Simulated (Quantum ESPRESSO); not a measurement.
# Be2C (Fm-3m): a volume series of phonon spectra, part 4 of 10

Wanted: mode Grüneisen parameters of Be2C and a free-energy fit over volumes.

Measurements to reproduce:
- heat capacity C_P per formula unit 43.3 J/mol/K near room temperature (given in “High-Throughput Prediction of Finite-Temperature Properties using the Quasi-Harmonic Approximation”, 2016, arXiv:1603.06924)

Quantum ESPRESSO 7.5; DFT PBE+D3(BJ), scalar-relativistic, plane waves, GBRV ultrasoft pseudopotentials.

So far. Step 3 (Relaxation): After the last step pw.x solved the final cell once more on a basis chosen for it, which moves the energy without moving the atoms. Step 4 (Self-consistent run): On a basis chosen for the relaxed cell the pressure is -0.049 GPa, small enough for phonons.

The database entry behind the starting cell differs from later determinations by our own check (0.1 to 0.3 % short, probably kX units), so it need not match the best structure at ambient conditions.

## (6) Born charges and dielectric tensor

In a polar crystal the Born charges and ε∞ give the long-range dipole term that a finite supercell misses. They are those of this k-mesh and were not tested on a denser one; where the gap is small they converge slowly, and the LO modes with them.

Input file ph.in:

```
phonons
&INPUTPH
  prefix = 'x'
  outdir = './tmp'
  fildyn = 'x.dyn'
  tr2_ph = 1.0d-18
  epsil  = .true.
/
0.000000000 0.000000000 0.000000000
```

Input file scf.in:

```
&CONTROL
  calculation = 'scf'
  prefix      = 'x'
  outdir      = './tmp'
  pseudo_dir  = './pseudo'
  tprnfor     = .true.
  tstress     = .true.
/
&SYSTEM
  ibrav           = 0
  nat             = 3
  ntyp            = 2
  ecutwfc         = 45.0
  ecutrho         = 270.0
  occupations     = 'fixed'
  nbnd            = 8
  vdw_corr        = 'grimme-d3'
  dftd3_version   = 4
  dftd3_threebody = .false.
/
&ELECTRONS
  conv_thr         = 1.0d-12
  mixing_beta      = 0.7
  electron_maxstep = 100
/
ATOMIC_SPECIES
 Be      9.0122  Be.upf
 C      12.0110  C.upf
CELL_PARAMETERS angstrom
     0.000000000    2.138897177    2.138897177
     2.138897177    0.000000000    2.138897177
     2.138897177    2.138897177    0.000000000
ATOMIC_POSITIONS crystal
 Be     0.250000000   0.250000000   0.250000000
 Be     0.750000000   0.750000000   0.750000000
 C      0.000000000   0.000000000   0.000000000
K_POINTS automatic
 12 12 12 0 0 0
```

The run is started by

```sh
$ OMP_NUM_THREADS=1 mpirun -n 4 ph.x -nk 4 -in ph.in > ph.out
```

What it wrote:

```text
[banner, memory and clock lines left out]
Program PHONON v.7.5

     ./tmp/x.save/

     IMPORTANT: XC functional enforced from input :
     Exchange-correlation= PBE
                           (   1   4   3   4   0   0   0)
     Any further DFT definition will be discarded
     Please, verify this is what you really want

     G-vector sticks info

     Reading collected, re-writing distributed wavefunctions in ./tmp/

     Number and degeneracy of irreps per q-point
       N         xq(1)         xq(2)         xq(3)   N irreps
       1   0.000000000   0.000000000   0.000000000       3
        3   3   3

     Calculation of q =    0.0000000   0.0000000   0.0000000

     phonons

     bravais-lattice index     =            0
     lattice parameter (alat)  =       5.7162  a.u.
     unit-cell volume          =     132.0676 (a.u.)^3
     number of atoms/cell      =            3
     number of atomic types    =            2
     kinetic-energy cut-off    =      45.0000  Ry
     charge density cut-off    =     270.0000  Ry
     convergence threshold     =      1.0E-18
     beta                      =       0.7000
     number of iterations used =            4
     Exchange-correlation= PBE
                           (   1   4   3   4   0   0   0)

     celldm(1)=    5.71615  celldm(2)=    0.00000  celldm(3)=    0.00000
     celldm(4)=    0.00000  celldm(5)=    0.00000  celldm(6)=    0.00000

     crystal axes: (cart. coord. in units of alat)
               a(1) = (  0.0000  0.7071  0.7071 )
               a(2) = (  0.7071  0.0000  0.7071 )
               a(3) = (  0.7071  0.7071  0.0000 )

     reciprocal axes: (cart. coord. in units 2 pi/alat)
               b(1) = ( -0.7071  0.7071  0.7071 )
               b(2) = (  0.7071 -0.7071  0.7071 )
               b(3) = (  0.7071  0.7071 -0.7071 )

     Atoms inside the unit cell:

     Cartesian axes

     site n.  atom      mass           positions (alat units)
        1  Be      9.0122   tau(    1) = (    0.35355    0.35355    0.35355  )
        2  Be      9.0122   tau(    2) = (    1.06066    1.06066    1.06066  )
        3  C      12.0110   tau(    3) = (    0.00000    0.00000    0.00000  )

     Computing dynamical matrix for
                    q = (   0.0000000   0.0000000   0.0000000 )

     49 Sym.Ops. (with q -> -q+G )

     G cutoff =  223.4661  (   9841 G-vectors)     FFT grid: ( 30, 30, 30)
     G cutoff =  148.9774  (   5329 G-vectors)  smooth grid: ( 25, 25, 25)
     number of k points=    72
                       cart. coord. in units 2pi/alat
        k(    1) = (   0.0000000   0.0000000   0.0000000), wk =   0.0011574
        k(    2) = (   0.0589256   0.0589256  -0.0589256), wk =   0.0092593
        k(    3) = (   0.1178511   0.1178511  -0.1178511), wk =   0.0092593
        k(    4) = (   0.1767767   0.1767767  -0.1767767), wk =   0.0092593
        k(    5) = (   0.2357023   0.2357023  -0.2357023), wk =   0.0092593
        k(    6) = (   0.2946278   0.2946278  -0.2946278), wk =   0.0092593
        k(    7) = (  -0.3535534  -0.3535534   0.3535534), wk =   0.0046296
        k(    8) = (   0.1178511   0.0000000  -0.0000000), wk =   0.0069444
        k(    9) = (   0.1767767   0.0589256  -0.0589256), wk =   0.0277778
        k(   10) = (   0.2357023   0.1178511  -0.1178511), wk =   0.0277778
        k(   11) = (   0.2946278   0.1767767  -0.1767767), wk =   0.0277778
        k(   12) = (   0.3535534   0.2357023  -0.2357023), wk =   0.0277778
        k(   13) = (  -0.2946278  -0.4124790   0.4124790), wk =   0.0277778
        k(   14) = (  -0.2357023  -0.3535534   0.3535534), wk =   0.0277778
        k(   15) = (  -0.1767767  -0.2946278   0.2946278), wk =   0.0277778
        k(   16) = (  -0.1178511  -0.2357023   0.2357023), wk =   0.0277778
[...]
k(   65) = (  -0.2357023  -0.4714045   0.7071068), wk =   0.0277778
        k(   66) = (  -0.1767767  -0.4124790   0.6481812), wk =   0.0555556
        k(   67) = (  -0.1178511  -0.3535534   0.5892557), wk =   0.0277778
        k(   68) = (  -0.1178511  -0.4714045   0.7071068), wk =   0.0277778
        k(   69) = (  -0.0589256  -0.4124790   0.6481812), wk =   0.0555556
        k(   70) = (   0.0000000  -0.3535534   0.5892557), wk =   0.0277778
        k(   71) = (  -0.7071068   0.2357023   0.0000000), wk =   0.0138889
        k(   72) = (  -0.7071068   0.3535534   0.0000000), wk =   0.0069444

     PseudoPot. # 1 for Be read from file:
     ./pseudo/Be.upf
     Pseudo is Ultrasoft, Zval =  4.0
     Using radial grid of  769 points,  6 beta functions with:
                l(1) =   0
                l(2) =   0
                l(3) =   0
                l(4) =   1
                l(5) =   1
                l(6) =   2
     Q(r) pseudized with 10 coefficients,  rinner =    1.000   1.000   1.000
                                                       1.000   1.000

     PseudoPot. # 2 for C  read from file:
     ./pseudo/C.upf
     Pseudo is Ultrasoft + core correction, Zval =  4.0
     Using radial grid of  721 points,  4 beta functions with:
                l(1) =   0
                l(2) =   0
                l(3) =   1
                l(4) =   1
     Q(r) pseudized with  8 coefficients,  rinner =    1.100   1.100   1.100

     Mode symmetry, O_h (m-3m)  point group:

     Electric field:
     Dielectric constant
     Born effective charges as d Force / d E

     Atomic displacements:
     There are    3 irreducible representations

     Representation     1      3 modes -  To be done

     Representation     2      3 modes -  To be done

     Representation     3      3 modes -  To be done

     Alpha used in Ewald sum =   2.7000

     Reading Grimme-D3 Hessian from file: ./tmp/x.hess

     Number of cells replicated along each semiaxis:   21  21  21
     Number of cells in the supercell:     79507
     Number of atoms in the supercell:    238521
     Hessian allocation dimension:   6440067

     Grimme-D3 Hessian read

     Computing dynamical matrix for q:     0.000000    0.000000    0.000000

     Writing Hessian on file dynamical.false.dat

     Dynamical matrix computed

     Electric Fields Calculation

      thresh= 1.000E-02 alpha_mix =  0.700 |ddv_scf|^2 =  1.455E-07

      thresh= 3.815E-05 alpha_mix =  0.700 |ddv_scf|^2 =  2.200E-09

      thresh= 4.691E-06 alpha_mix =  0.700 |ddv_scf|^2 =  1.832E-10

      thresh= 1.354E-06 alpha_mix =  0.700 |ddv_scf|^2 =  6.502E-13

      thresh= 8.063E-08 alpha_mix =  0.700 |ddv_scf|^2 =  3.338E-15

      thresh= 5.777E-09 alpha_mix =  0.700 |ddv_scf|^2 =  3.036E-17

      thresh= 5.510E-10 alpha_mix =  0.700 |ddv_scf|^2 =  1.364E-18

      thresh= 1.168E-10 alpha_mix =  0.700 |ddv_scf|^2 =  1.490E-20

     End of electric fields calculation

          Dielectric constant in cartesian axis

          (       6.881311355      -0.000000000       0.000000000 )
          (      -0.000000000       6.881311355      -0.000000000 )
          (      -0.000000000      -0.000000000       6.881311355 )

          Effective charges (d Force / dE) in cartesian axis without acoustic sum rule applied (asr)

           atom    1  Be    Mean Z*:        1.53352
      Ex  (        1.53352        0.00000       -0.00000 )
      Ey  (        0.00000        1.53352       -0.00000 )
      Ez  (       -0.00000       -0.00000        1.53352 )
           atom    2  Be    Mean Z*:        1.53352
      Ex  (        1.53352       -0.00000        0.00000 )
      Ey  (        0.00000        1.53352        0.00000 )
      Ez  (       -0.00000        0.00000        1.53352 )
           atom    3  C     Mean Z*:       -3.04662
      Ex  (       -3.04662        0.00000        0.00000 )
      Ey  (        0.00000       -3.04662        0.00000 )
      Ez  (        0.00000        0.00000       -3.04662 )

          Effective charges Sum: Mean:        0.02042
              0.02042        0.00000        0.00000
              0.00000        0.02042        0.00000
              0.00000        0.00000        0.02042

          Effective charges (d Force / dE) in cartesian axis with asr applied:
           atom    1  Be    Mean Z*:        1.52671
      E*x (        1.52671       -0.00000       -0.00000 )
      E*y (       -0.00000        1.52671       -0.00000 )
      E*z (       -0.00000       -0.00000        1.52671 )
           atom    2  Be    Mean Z*:        1.52671
      E*x (        1.52671       -0.00000       -0.00000 )
      E*y (       -0.00000        1.52671        0.00000 )
      E*z (       -0.00000        0.00000        1.52671 )
           atom    3  C     Mean Z*:       -3.05343
      E*x (       -3.05343        0.00000        0.00000 )
      E*y (        0.00000       -3.05343        0.00000 )
      E*z (        0.00000        0.00000       -3.05343 )

     Representation #   1 modes #   1   2   3

     Self-consistent Calculation

      thresh= 1.000E-02 alpha_mix =  0.700 |ddv_scf|^2 =  8.701E-07

      thresh= 9.328E-05 alpha_mix =  0.700 |ddv_scf|^2 =  1.549E-08

      thresh= 1.245E-05 alpha_mix =  0.700 |ddv_scf|^2 =  6.034E-10

      thresh= 2.456E-06 alpha_mix =  0.700 |ddv_scf|^2 =  1.258E-12

      thresh= 1.122E-07 alpha_mix =  0.700 |ddv_scf|^2 =  1.335E-15

      thresh= 3.654E-09 alpha_mix =  0.700 |ddv_scf|^2 =  9.758E-17

      thresh= 9.878E-10 alpha_mix =  0.700 |ddv_scf|^2 =  1.674E-19

     End of self-consistent calculation

     Convergence has been achieved

     Representation #   2 modes #   4   5   6

     Self-consistent Calculation

      thresh= 1.000E-02 alpha_mix =  0.700 |ddv_scf|^2 =  3.939E-07

[...]
End of self-consistent calculation

     Convergence has been achieved

     Representation #   3 modes #   7   8   9

     Self-consistent Calculation

      thresh= 1.000E-02 alpha_mix =  0.700 |ddv_scf|^2 =  4.734E-07

      thresh= 6.880E-05 alpha_mix =  0.700 |ddv_scf|^2 =  1.979E-08

      thresh= 1.407E-05 alpha_mix =  0.700 |ddv_scf|^2 =  4.563E-10

      thresh= 2.136E-06 alpha_mix =  0.700 |ddv_scf|^2 =  1.702E-11

      thresh= 4.125E-07 alpha_mix =  0.700 |ddv_scf|^2 =  4.465E-14

      thresh= 2.113E-08 alpha_mix =  0.700 |ddv_scf|^2 =  1.534E-16

      thresh= 1.239E-09 alpha_mix =  0.700 |ddv_scf|^2 =  1.519E-17

      thresh= 3.898E-10 alpha_mix =  0.700 |ddv_scf|^2 =  2.079E-20

     End of self-consistent calculation

     Convergence has been achieved

     Number of q in the star =    1
     List of q in the star:
          1   0.000000000   0.000000000   0.000000000

          Dielectric constant in cartesian axis

          (       6.881311355      -0.000000000       0.000000000 )
          (      -0.000000000       6.881311355      -0.000000000 )
          (      -0.000000000      -0.000000000       6.881311355 )

          Effective charges (d Force / dE) in cartesian axis without acoustic sum rule applied (asr)

           atom    1  Be    Mean Z*:        1.53352
      Ex  (        1.53352        0.00000       -0.00000 )
      Ey  (        0.00000        1.53352       -0.00000 )
      Ez  (       -0.00000       -0.00000        1.53352 )
           atom    2  Be    Mean Z*:        1.53352
      Ex  (        1.53352       -0.00000        0.00000 )
      Ey  (        0.00000        1.53352        0.00000 )
      Ez  (       -0.00000        0.00000        1.53352 )
           atom    3  C     Mean Z*:       -3.04662
      Ex  (       -3.04662        0.00000        0.00000 )
      Ey  (        0.00000       -3.04662        0.00000 )
      Ez  (        0.00000        0.00000       -3.04662 )

          Effective charges Sum: Mean:        0.02042
              0.02042        0.00000        0.00000
              0.00000        0.02042        0.00000
              0.00000        0.00000        0.02042

          Effective charges (d Force / dE) in cartesian axis with asr applied:
           atom    1  Be    Mean Z*:        1.52671
      E*x (        1.52671       -0.00000       -0.00000 )
      E*y (       -0.00000        1.52671       -0.00000 )
      E*z (       -0.00000       -0.00000        1.52671 )
           atom    2  Be    Mean Z*:        1.52671
      E*x (        1.52671       -0.00000       -0.00000 )
      E*y (       -0.00000        1.52671        0.00000 )
      E*z (       -0.00000        0.00000        1.52671 )
           atom    3  C     Mean Z*:       -3.05343
      E*x (       -3.05343        0.00000        0.00000 )
      E*y (        0.00000       -3.05343        0.00000 )
      E*z (        0.00000        0.00000       -3.05343 )

     Diagonalizing the dynamical matrix

     q = (    0.000000000   0.000000000   0.000000000 )

 **************************************************************************
     freq (    1) =       0.539172 [THz] =      17.984854 [cm-1]
     freq (    2) =       0.539172 [THz] =      17.984854 [cm-1]
     freq (    3) =       0.539172 [THz] =      17.984854 [cm-1]
     freq (    4) =      20.406857 [THz] =     680.699477 [cm-1]
     freq (    5) =      20.406857 [THz] =     680.699477 [cm-1]
     freq (    6) =      20.406857 [THz] =     680.699477 [cm-1]
     freq (    7) =      21.845311 [THz] =     728.681136 [cm-1]
     freq (    8) =      21.845311 [THz] =     728.681136 [cm-1]
     freq (    9) =      21.845311 [THz] =     728.681136 [cm-1]
 **************************************************************************

     Mode symmetry, O_h (m-3m)  point group:

     freq (   1-   3) =         18.0  [cm-1]   --> T_1u G_15  G_4- I
     freq (   4-   6) =        680.7  [cm-1]   --> T_1u G_15  G_4- I
     freq (   7-   9) =        728.7  [cm-1]   --> T_2g G_25' G_5+ R
```

Elapsed: 42 s, on 4 MPI ranks of Arm Neoverse V2, shared host; 2.8 min of CPU time.

ε∞:

```
6.88 0.00 0.00
0.00 6.88 0.00
0.00 0.00 6.88
```

Born charge (rows field, columns displacement), before the sum rule (e), principal values of the symmetric part by kind of site:

```
atom  atoms with these values    low  middle   high   mean
 Be1                        2   1.53    1.53   1.53   1.53
  C3                        1  -3.05   -3.05  -3.05  -3.05
```

In full for C3:

```
-3.05  0.00  0.00
 0.00 -3.05  0.00
 0.00  0.00 -3.05
```

The Born charges sum to zero within 0.020 e; the rest is removed before use. Acoustic frequencies in this log differ from zero by the error of the sum rule, which ph.x does not impose.

(Part 4 of 10 ends here.)

[Logs are printed without paths, hosts, clocks, repeated set-up lines and the standing remarks that a program may print on its own settings, such as how far it seeks lower states.]

[Hosts, paths, dates, database ids (printed as entryN), source tags and the programs' standing remarks are cut or masked in the printed files.]

[A step with changed settings may run another functional than the one named; its input shows which.]

[Of the runs on displaced cells, only some may be shown.]
